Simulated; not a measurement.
# VClO (Pmmn): the host for defect calculations, part 4 of 4

Aim: the runs on the perfect crystal VClO (Pmmn) that a defect calculation needs first.

Plane-wave PAW DFT, PBEsol+U; relaxation of the host's cell and atoms; PAW set soft_1 (the session's first sound run).

So far. Step 3 (Dielectric tensors of the host): The principal values of the electronic dielectric tensor are 3.24, 3.97 and 4.61. The principal values of the static dielectric tensor are 3.93, 9.05 and 9.13.

### 5. Defect free supercell relaxed from displaced atoms

This step: plane-wave PAW DFT, PBEsol+U; relaxation of the defect-free supercell from random displacements, a test of the host's stability; PAW set soft_1.

The input, pristine.rattled/input.yaml:

```yaml
crystal:
  lattice:
    - [6.6569483592, 7.5653300701, 0.0]
    - [-6.6569483592, 7.5653300701, 0.0]
    - [0.0, 0.0, 8.348612902]
  atoms:
    - { symbol: V, position: [0.125, 0.375, 0.1098370989], spin: 2.0 }
    - { symbol: V, position: [0.375, 0.125, 0.1098370989], spin: 2.0 }
    - { symbol: V, position: [0.125, 0.125, 0.890162903], spin: -2.0 }
    - { symbol: V, position: [0.375, 0.375, 0.890162903], spin: -2.0 }
    - { symbol: Cl, position: [0.0, 0.25, 0.6863945751] }
    - { symbol: Cl, position: [0.25, 0.0, 0.6863945751] }
    - { symbol: Cl, position: [0.0, 0.0, 0.313605385] }
    - { symbol: Cl, position: [0.25, 0.25, 0.313605385] }
    - { symbol: O, position: [0.0, 0.0, 0.9592431229] }
    - { symbol: O, position: [0.25, 0.25, 0.9592431229] }
    - { symbol: O, position: [0.0, 0.25, 0.0407569152] }
    - { symbol: O, position: [0.25, 0.0, 0.0407569152] }
    - { symbol: V, position: [0.125, 0.875, 0.1098370989], spin: 2.0 }
    - { symbol: V, position: [0.375, 0.625, 0.1098370989], spin: 2.0 }
    - { symbol: V, position: [0.125, 0.625, 0.890162903], spin: -2.0 }
    - { symbol: V, position: [0.375, 0.875, 0.890162903], spin: -2.0 }
    - { symbol: Cl, position: [0.0, 0.75, 0.6863945751] }
    - { symbol: Cl, position: [0.25, 0.5, 0.6863945751] }
    - { symbol: Cl, position: [0.0, 0.5, 0.313605385] }
    - { symbol: Cl, position: [0.25, 0.75, 0.313605385] }
    - { symbol: O, position: [0.0, 0.5, 0.9592431229] }
    - { symbol: O, position: [0.25, 0.75, 0.9592431229] }
    - { symbol: O, position: [0.0, 0.75, 0.0407569152] }
    - { symbol: O, position: [0.25, 0.5, 0.0407569152] }
    - { symbol: V, position: [0.625, 0.375, 0.1098370989], spin: 2.0 }
    - { symbol: V, position: [0.875, 0.125, 0.1098370989], spin: 2.0 }
    - { symbol: V, position: [0.625, 0.125, 0.890162903], spin: -2.0 }
    - { symbol: V, position: [0.875, 0.375, 0.890162903], spin: -2.0 }
    - { symbol: Cl, position: [0.5, 0.25, 0.6863945751] }
    - { symbol: Cl, position: [0.75, 0.0, 0.6863945751] }
    - { symbol: Cl, position: [0.5, 0.0, 0.313605385] }
    - { symbol: Cl, position: [0.75, 0.25, 0.313605385] }
    - { symbol: O, position: [0.5, 0.0, 0.9592431229] }
    - { symbol: O, position: [0.75, 0.25, 0.9592431229] }
    - { symbol: O, position: [0.5, 0.25, 0.0407569152] }
    - { symbol: O, position: [0.75, 0.0, 0.0407569152] }
    - { symbol: V, position: [0.625, 0.875, 0.1098370989], spin: 2.0 }
    - { symbol: V, position: [0.875, 0.625, 0.1098370989], spin: 2.0 }
    - { symbol: V, position: [0.625, 0.625, 0.890162903], spin: -2.0 }
    - { symbol: V, position: [0.875, 0.875, 0.890162903], spin: -2.0 }
    - { symbol: Cl, position: [0.5, 0.75, 0.6863945751] }
    - { symbol: Cl, position: [0.75, 0.5, 0.6863945751] }
    - { symbol: Cl, position: [0.5, 0.5, 0.313605385] }
    - { symbol: Cl, position: [0.75, 0.75, 0.313605385] }
    - { symbol: O, position: [0.5, 0.5, 0.9592431229] }
    - { symbol: O, position: [0.75, 0.75, 0.9592431229] }
    - { symbol: O, position: [0.5, 0.75, 0.0407569152] }
    - { symbol: O, position: [0.75, 0.5, 0.0407569152] }
magnetization:
  spin_polarized: true
  initial_magnetization: 0
  spin_locking: { lock_magnetization: hard }
basis:
  ecutwfc: 420
  xc_grid: 2
hamiltonian:
  xc: pbesol
  hubbard:
    sites: [{ species: V, l: d, u_eff: 4.0 }]
    projectors: ortho-atomic
  pseudopotentials: { kind: paw, paw: { folder: soft_1 }, xc_functional: pbe }
kpoints:
  mp_grid: { grid: [1, 1, 1] }
scf:
  occupations: { method: fermi_dirac, width: 0.01 }
  max_iter: 100
  lower_state_search: "off"
output:
  forces: true
relax:
  f_tol: 0.015
  max_steps: 120
  random_displacement: { amplitude: 0.06, seed: 5475 }
checkpoint:
  write: "../pristine.rattled.run"
  compress: false
  write_wavefunctions: false
  write_every: 100000
```

The run is started by

```sh
$ dft run input.yaml --threads 4 --pin off --max-ram 9420MiB --backend cpu --events-out ev --progress --plain --runs-dir out
```

Numbers of over 12 decimals in the logs are rounded to 6 here.

Log:

```text
[...]
Crystal: 48 atoms, lattice volume = 840.906 Å³
Basis set: ecut = 420 eV, 16437 PW (Γ), exchange–correlation on 144×144×120 points (8 copies of the dense FFT grid, shifted against one another)
Bands: 256, of which v1, the nominal top of the filled ones, is band 208 counted from 1 (207 counted from 0)
Symmetry: 1 space group operations
k-points: 1
[...]
Starting moments: Σ|m| = 32 μB on 16 of 48 sites
[...]
SCF iter   1: F=—  HF=-72170.604986 eV  |F-HF|=—  |Δ(HF+E_count)|=         —  Δρ=1.19e-1 (↑1.17e-1 ↓1.19e-1)  dr2=1.12e3  dr2_m=1.90e1  M=0.000 μB ∫|m|=59.516 μB  β_m=0.30  ethr=3.10e-3  ⟨swp⟩=7.0  Hψ=1836  notcnv=0  defer=54
[...]
SCF iter  33: F=-72117.685062 eV  HF=-72117.685063 eV  |F-HF|=1.21e-6  |Δ(HF+E_count)|=   2.71e-6  Δρ=1.27e-5 (↑9.59e-6 ↓1.27e-5)  dr2=2.57e-6  dr2_m=2.16e-7  M=0.000 μB ∫|m|=33.354 μB  ethr=1.35e-9  ⟨swp⟩=4.0  Hψ=1556  notcnv=0
SCF 1 converged in 33 iterations: F = -72117.685062 eV  dr2 = 2.57e-6
[...]
relax step   1: F+E_penalty+E_count = -72117.68506221 eV  Δ(F+E_penalty+E_count) = +0.000e0 eV  max|allowed force component| = 1.422e0 eV/Å  Δτ_max = 0.0000 Å  (33 SCF iters, dr2 threshold 5.63e-6 eV, accepted)
[...]
relax step   2: F+E_penalty+E_count = -72118.38816068 eV  Δ(F+E_penalty+E_count) = -7.031e-1 eV  max|allowed force component| = 8.795e-1 eV/Å  Δτ_max = 0.0729 Å  (13 SCF iters, dr2 threshold 1.00e-4 eV, accepted)
relax step   3: F+E_penalty+E_count = -72118.67076326 eV  Δ(F+E_penalty+E_count) = -2.826e-1 eV  max|allowed force component| = 5.762e-2 eV/Å  Δτ_max = 0.0617 Å  (12 SCF iters, dr2 threshold 4.83e-5 eV, accepted)
SCF iter   1: F=—  HF=-72118.670239 eV  |F-HF|=—  |Δ(HF+E_count)|=         —  Δρ=4.76e-4 (↑4.61e-4 ↓4.76e-4)  dr2=1.38e-3  dr2_m=8.19e-4  M=0.000 μB ∫|m|=33.453 μB  β_m=0.30  ethr=1.13e-5  ⟨swp⟩=3.0  Hψ=911  notcnv=0  defer=84
[...]
SCF iter  12: F=-72118.672493 eV  HF=-72118.672493 eV  |F-HF|=3.29e-8  |Δ(HF+E_count)|=   3.70e-7  Δρ=2.26e-6 (↑2.26e-6 ↓1.86e-6)  dr2=9.16e-8  dr2_m=8.50e-9  M=0.000 μB ∫|m|=33.454 μB  ethr=2.40e-11  ⟨swp⟩=3.0  Hψ=1864  notcnv=0
SCF 4 converged in 12 iterations: F = -72118.672493 eV  dr2 = 9.16e-8
relax step   4: F+E_penalty+E_count = -72118.67249283 eV  Δ(F+E_penalty+E_count) = -1.730e-3 eV  max|allowed force component| = 3.161e-3 eV/Å  Δτ_max = 0.0152 Å  (12 SCF iters, accepted)
SCF converged after 12 iterations
[...]
Magnetization: 0.0000 μB (208.0000 up, 208.0000 down)
Absolute magnetization: 33.5274 μB (∫|ρ↑−ρ↓|, with the PAW one-centre terms)
[...]
Per-site moments (μB) at R_I (Å): [(1.529190, 0.815465), (1.529206, 0.815486), (-1.529088, 0.815412), [... 45 left out ...]
Free energy (F): -72118.672493 eV
[...]
Internal energy: -72118.672493 eV  (E = F + TS)
E sigma→0 (E₀):  -72118.672493 eV
Fermi energy:    6.232129 (↑ 6.232050, ↓ 6.232208) eV
[...]
--- Forces (eV/Å), atoms counted from 1 ---
  atom   1  V     -0.00189581     0.00111385    -0.00026032
  atom   2  V      0.00078352    -0.00136094     0.00067886
  atom   3  V      0.00124145    -0.00315996    -0.00162595
  atom   4  V      0.00205045    -0.00083522    -0.00138716
  atom   5  Cl     0.00149345    -0.00098671     0.00077977
  atom   6  Cl     0.00020947     0.00195120     0.00099484
  atom   7  Cl     0.00064682    -0.00030589    -0.00027623
  atom   8  Cl     0.00059786     0.00092587    -0.00118890
  atom   9  O     -0.00121907    -0.00006826     0.00000037
  atom  10  O     -0.00054953     0.00149789     0.00073597
  atom  11  O     -0.00132670     0.00065965     0.00133681
  atom  12  O     -0.00068617     0.00067817    -0.00163990
  atom  13  V     -0.00059273     0.00024532     0.00141629
  atom  14  V     -0.00045373     0.00184411     0.00001483
  atom  15  V     -0.00111996     0.00013717     0.00004710
  atom  16  V      0.00038535     0.00049673    -0.00011357
  atom  17  Cl     0.00060669     0.00120744    -0.00000283
  atom  18  Cl     0.00015546     0.00116259     0.00170833
  atom  19  Cl     0.00118967    -0.00045918    -0.00105149
  atom  20  Cl    -0.00168840     0.00101170    -0.00035963
  atom  21  O     -0.00071166    -0.00170787     0.00023484
  atom  22  O      0.00115199     0.00012144     0.00048337
  atom  23  O      0.00147467    -0.00183230     0.00221949
  atom  24  O      0.00028260    -0.00081123     0.00157798
  atom  25  V     -0.00103431     0.00025172    -0.00074136
  atom  26  V      0.00076329     0.00098260    -0.00038936
  atom  27  V      0.00035777    -0.00310047    -0.00082298
  atom  28  V      0.00003606    -0.00003577     0.00091813
  atom  29  Cl    -0.00109577     0.00100686     0.00084869
  atom  30  Cl     0.00142398    -0.00086535    -0.00030969
  atom  31  Cl    -0.00055502    -0.00019687    -0.00050558
  atom  32  Cl     0.00127820    -0.00088999    -0.00013724
  atom  33  O     -0.00002723     0.00110150    -0.00019254
  atom  34  O     -0.00036774     0.00045948    -0.00121480
  atom  35  O     -0.00138386     0.00144217     0.00088895
  atom  36  O     -0.00040909     0.00052245     0.00007518
  atom  37  V      0.00027247     0.00100092     0.00011507
  atom  38  V     -0.00184767     0.00215599     0.00025862
  atom  39  V      0.00085239     0.00222037    -0.00016995
  atom  40  V     -0.00313994    -0.00043797    -0.00156966
  atom  41  Cl    -0.00083790    -0.00017819    -0.00009396
  atom  42  Cl    -0.00089025     0.00010936     0.00121214
  atom  43  Cl    -0.00017393    -0.00007363    -0.00064942
  atom  44  Cl     0.00031636    -0.00043051    -0.00032667
  atom  45  O      0.00127363    -0.00114203    -0.00078486
  atom  46  O      0.00020888    -0.00084529    -0.00026356
  atom  47  O      0.00112590    -0.00274497    -0.00151186
  atom  48  O      0.00189166    -0.00178168     0.00106790
  max |Σ_I F_I| component: 6.36e-5 eV/Å
Occupation matrices written to <dir>
--- Relaxed structure (4 steps of the walk, 4 accepted, 0 SCFs on fresh bases) ---
  F+E_penalty+E_count = -72118.67249283 eV   max|allowed force component| = 3.161e-3 eV/Å
  atoms:
    - { symbol: V, position: [0.125238, 0.374333, 0.110055] }
    - { symbol: V, position: [0.375249, 0.124363, 0.110062] }
    - { symbol: V, position: [0.125245, 0.124365, 0.890624] }
    - { symbol: V, position: [0.375232, 0.374363, 0.890600] }
    - { symbol: Cl, position: [0.000325, 0.249476, 0.686757] }
    - { symbol: Cl, position: [0.250044, -0.000819, 0.686766] }
    - { symbol: Cl, position: [0.000246, -0.000635, 0.313899] }
    - { symbol: Cl, position: [0.250167, 0.249308, 0.313921] }
    - { symbol: O, position: [0.000255, -0.000652, 0.959551] }
    - { symbol: O, position: [0.250253, 0.249335, 0.959543] }
    - { symbol: O, position: [0.000246, 0.249344, 0.041095] }
    - { symbol: O, position: [0.250249, -0.000656, 0.041168] }
    - { symbol: V, position: [0.125236, 0.874338, 0.110039] }
    - { symbol: V, position: [0.375213, 0.624342, 0.110043] }
    - { symbol: V, position: [0.125233, 0.624336, 0.890559] }
    - { symbol: V, position: [0.375222, 0.874363, 0.890629] }
    - { symbol: Cl, position: [7.869882755723312e-5, 0.749229, 0.686741] }
    - { symbol: Cl, position: [0.250203, 0.499307, 0.686706] }
    - { symbol: Cl, position: [0.000252, 0.499402, 0.313892] }
    - { symbol: Cl, position: [0.250161, 0.749241, 0.313895] }
    - { symbol: O, position: [0.000252, 0.499342, 0.959539] }
    - { symbol: O, position: [0.250222, 0.749347, 0.959514] }
    - { symbol: O, position: [0.000239, 0.749358, 0.041061] }
    - { symbol: O, position: [0.250233, 0.499343, 0.041070] }
    - { symbol: V, position: [0.625242, 0.374374, 0.110065] }
    - { symbol: V, position: [0.875238, 0.124355, 0.110073] }
    - { symbol: V, position: [0.625256, 0.124377, 0.890639] }
    - { symbol: V, position: [0.875235, 0.374366, 0.890586] }
    - { symbol: Cl, position: [0.500150, 0.249243, 0.686768] }
    - { symbol: Cl, position: [0.750337, -0.000495, 0.686795] }
    - { symbol: Cl, position: [0.500273, -0.000611, 0.313914] }
    - { symbol: Cl, position: [0.750304, 0.249469, 0.313908] }
    - { symbol: O, position: [0.500233, -0.000637, 0.959538] }
    - { symbol: O, position: [0.750247, 0.249369, 0.959580] }
    - { symbol: O, position: [0.500247, 0.249362, 0.041127] }
    - { symbol: O, position: [0.750249, -0.000643, 0.041142] }
    - { symbol: V, position: [0.625232, 0.874361, 0.110056] }
    - { symbol: V, position: [0.875241, 0.624348, 0.110032] }
    - { symbol: V, position: [0.625211, 0.624373, 0.890611] }
    - { symbol: V, position: [0.875253, 0.874350, 0.890617] }
    - { symbol: Cl, position: [0.500269, 0.749405, 0.686775] }
    - { symbol: Cl, position: [0.750161, 0.499295, 0.686749] }
    - { symbol: Cl, position: [0.500219, 0.499352, 0.313904] }
    - { symbol: Cl, position: [0.750266, 0.749385, 0.313885] }
    - { symbol: O, position: [0.500220, 0.499375, 0.959544] }
    - { symbol: O, position: [0.750226, 0.749370, 0.959535] }
    - { symbol: O, position: [0.500218, 0.749382, 0.041163] }
    - { symbol: O, position: [0.750222, 0.499392, 0.041090] }
```

The job ended after 91 s (4 threads of Arm Neoverse V1, shared host; peak memory 1.5 GiB).

The steps of the relaxation:

```tsv
step	energy less that of the first step (eV)	largest force component (eV/Å)
1	0.0000	1.4224
2	-0.7031	0.8795
3	-0.9857	0.0576
4	-0.9874	0.0032
```

The relaxation ends 21 meV an atom lower than the displaced start, with a largest force component of 0.0032 eV/Å.

### 6. Host on a dense mesh

This step: plane-wave PAW DFT, PBEsol+U; single point of the defect-free host, a test of the k-point sampling; PAW set soft_1.

System of this step: VClO (Pmmn). The structure is orthorhombic, space group Pmmn (No. 59). Conventional cell: a = 3.328 Å, b = 3.783 Å, c = 8.349 Å, α = 90.00°, β = 90.00°, γ = 90.00°. V has 4 O at 1.98 to 2.09 Å and 2 Cl at 2.38 Å nearest. Nearest to Cl lie 2 V at 2.38 Å. O has 4 V at 1.98 to 2.09 Å nearest. Farther neighbours and most contacts between anions are not listed.

The input, dense/input.yaml:

```yaml
crystal:
  lattice:
    - [3.3284741796, 0.0, 0.0]
    - [0.0, 3.782665035, 0.0]
    - [0.0, 0.0, 8.348612902]
  atoms:
    - { symbol: V, position: [0.5, 0.0, 0.1098370989], spin: 2.0 }
    - { symbol: V, position: [0.0, 0.5, 0.890162903], spin: -2.0 }
    - { symbol: Cl, position: [0.5, 0.5, 0.6863945751] }
    - { symbol: Cl, position: [0.0, 0.0, 0.313605385] }
    - { symbol: O, position: [0.0, 0.0, 0.9592431229] }
    - { symbol: O, position: [0.5, 0.5, 0.0407569152] }
magnetization:
  spin_polarized: true
  initial_magnetization: 0
  spin_locking: { lock_magnetization: hard }
basis:
  ecutwfc: 420
  xc_grid: 2
hamiltonian:
  xc: pbesol
  hubbard:
    sites: [{ species: V, l: d, u_eff: 4.0 }]
    projectors: ortho-atomic
  pseudopotentials: { kind: paw, paw: { folder: soft_1 }, xc_functional: pbe }
kpoints:
  mp_grid: { grid: [8, 7, 4] }
scf:
  occupations: { method: fermi_dirac, width: 0.01 }
  max_iter: 100
  lower_state_search: "off"
checkpoint:
  write: "../dense.run"
  compress: false
  write_wavefunctions: false
  write_every: 100000
```

Log:

```text
[...]
Crystal: 6 atoms, lattice volume = 105.113 Å³
Basis set: ecut = 420 eV, 2073 PW (Γ), exchange–correlation on 48×54×120 points (8 copies of the dense FFT grid, shifted against one another)
Bands: 32, of which v1, the nominal top of the filled ones, is band 26 counted from 1 (25 counted from 0)
Symmetry: 4 space group operations
[...]
k-points: 60 of 224 (time reversal used)
[...]
Starting moments: Σ|m| = 4 μB on 2 of 6 sites
[...]
SCF iter   1: F=—  HF=-9021.315314 eV  |F-HF|=—  |Δ(HF+E_count)|=         —  Δρ=1.17e-1 (↑1.17e-1 ↓1.17e-1)  dr2=1.39e2  dr2_m=2.27e0  M=0.000 μB ∫|m|=7.484 μB  β_m=0.30  ethr=3.10e-3  ⟨swp⟩=7.0  Hψ=16707  notcnv=0
[...]
spin=Collinear: Kerker preconditioning applied to the charge; magnetization (m = ρ↑ − ρ↓) channel mixes plain (no charge-response kernel on spin).
SCF iter   2: F=—  HF=-9014.219595 eV  |F-HF|=—  |Δ(HF+E_count)|=    7.10e0  Δρ=3.15e-2 (↑3.15e-2 ↓3.15e-2)  dr2=7.73e0  dr2_m=3.69e-1  M=0.000 μB ∫|m|=5.197 μB  β_m=0.30  ethr=3.10e-3  ⟨swp⟩=4.0  Hψ=9484  notcnv=0  defer=170
[...]
SCF iter  16: F=-9014.836322 eV  HF=-9014.836322 eV  |F-HF|=8.28e-9  |Δ(HF+E_count)|=   1.49e-8  Δρ=2.78e-6 (↑2.48e-6 ↓2.78e-6)  dr2=3.21e-8  dr2_m=2.17e-10  M=0.000 μB ∫|m|=4.178 μB  ethr=1.92e-10  ⟨swp⟩=2.7  Hψ=7629  notcnv=0
SCF 1 converged in 16 iterations: F = -9014.836322 eV  dr2 = 3.21e-8
[...]
SCF converged after 16 iterations
[...]
Magnetization: 0.0000 μB (26.0000 up, 26.0000 down)
Absolute magnetization: 4.1869 μB (∫|ρ↑−ρ↓|, with the PAW one-centre terms)
[...]
Per-site moments (μB) at R_I (Å): [(1.528378, 0.815640), (-1.528373, 0.815640), (0.015363, 0.981690), [... 3 left out ...]
Free energy (F): -9014.836322 eV
[...]
Internal energy: -9014.836322 eV  (E = F + TS)
E sigma→0 (E₀):  -9014.836322 eV
Fermi energy:    6.202813 (↑ 6.202776, ↓ 6.202849) eV
[...]
Occupation matrices written to <dir>
```

Wall time 16 s (4 threads); peak memory 0.63 GiB; 61 s of CPU time.

Numbers from this step:

```yaml
integral_of_the_absolute_spin_density: 4.187 μB
site_moments: 1.528, -1.528, 0.01536, -0.01536, 0.006413, -0.006413 μB
spin_contamination: 2.020
```

### 7. Defect free supercell at the zone centre

The supercell is run at the zone centre, to see how far that sampling misses the dense mesh.

System of this step: VClO (Pmmn). The cell holds 48 atoms: 16 V, 16 Cl and 16 O. Cell: a = 10.077 Å, b = 10.077 Å, c = 8.349 Å, α = 90.0°, β = 90.0°, γ = 82.7°.

pristine.sampling_gamma/input.yaml, as its differences from pristine.rattled/input.yaml of step 5:

```diff
@@ -73,10 +73,4 @@
   lower_state_search: "off"
-output:
-  forces: true
-relax:
-  f_tol: 0.015
-  max_steps: 120
-  random_displacement: { amplitude: 0.06, seed: 5475 }
 checkpoint:
-  write: "../pristine.rattled.run"
+  write: "../pristine.sampling_gamma.run"
   compress: false
```

Log:

```text
[...]
Crystal: 48 atoms, lattice volume = 840.906 Å³
Basis set: ecut = 420 eV, 16437 PW (Γ), exchange–correlation on 144×144×120 points (8 copies of the dense FFT grid, shifted against one another)
Bands: 256, of which v1, the nominal top of the filled ones, is band 208 counted from 1 (207 counted from 0)
Symmetry: 32 space group operations
[...]
k-points: 1
[...]
Starting moments: Σ|m| = 32 μB on 16 of 48 sites
[...]
SCF iter   1: F=—  HF=-72170.307014 eV  |F-HF|=—  |Δ(HF+E_count)|=         —  Δρ=1.17e-1 (↑1.17e-1 ↓1.17e-1)  dr2=1.09e3  dr2_m=1.93e1  M=0.000 μB ∫|m|=59.830 μB  β_m=0.30  ethr=3.10e-3  ⟨swp⟩=7.0  Hψ=1864  notcnv=0  defer=45
[...]
SCF iter  15: F=-72118.672378 eV  HF=-72118.672378 eV  |F-HF|=6.49e-9  |Δ(HF+E_count)|=   3.55e-9  Δρ=4.23e-7 (↑3.71e-7 ↓4.23e-7)  dr2=6.55e-9  dr2_m=1.57e-10  M=0.000 μB ∫|m|=33.457 μB  ethr=2.40e-11  ⟨swp⟩=2.0  Hψ=808  notcnv=0
SCF 1 converged in 15 iterations: F = -72118.672378 eV  dr2 = 6.55e-9
[...]
SCF converged after 15 iterations
[...]
Magnetization: 0.0000 μB (208.0000 up, 208.0000 down)
Absolute magnetization: 33.5308 μB (∫|ρ↑−ρ↓|, with the PAW one-centre terms)
[...]
Per-site moments (μB) at R_I (Å): [(1.529519, 0.815640), (1.529519, 0.815640), (-1.529518873408, 0.815640), [... 45 left out ...]
Free energy (F): -72118.672378 eV
[...]
Internal energy: -72118.672378 eV  (E = F + TS)
E sigma→0 (E₀):  -72118.672378 eV
Fermi energy:    6.232391 (↑ 6.232388, ↓ 6.232393) eV
[...]
Occupation matrices written to <dir>
```

It took 15 s on 4 threads; peak memory 1.5 GiB.

This step gave:

| Item | Value |
| --- | --- |
| integral of the absolute spin density | 33.53 μB |
| spin contamination | 16.16 |

### 8. Summary of results

```json
{"primitive cell vectors, lengths": "3.328, 3.783, 8.349 Å", "electronic dielectric constant": "principal values (3.24, 3.97, 4.61)", "static dielectric constant": "principal values (3.93, 9.05, 9.13)", "supercell relaxed in its symmetry less the displaced and relaxed one": "0.000 eV", "energy an atom at the zone centre alone less that on the dense mesh": "0.000 eV"}
```

Step 5: The energy fell by 0.987 eV from the randomly displaced start; the atoms end within 0.005 Å of the sites as typed, once the mean shift is taken out. The displaced cell ends within 0.01 eV of the symmetric one relaxed in its symmetry, so no lower structure shows in this supercell. The k-mesh can miss the band edges, so this gap is an upper bound at this level. All at zero temperature.

[Logs are printed without paths, hosts, clocks, repeated set-up lines and the standing remarks that a program may print on its own settings, such as how far it seeks lower states.]

[Hosts, paths, dates, database ids (printed as entryN), source tags and the programs' standing remarks are cut or masked in the printed files.]

[Runs of the host that timed out are not shown.]

[For some hosts the program warned that the k-mesh of the response run may be too coarse for force constants and the static dielectric constant; such warnings are not always shown.]
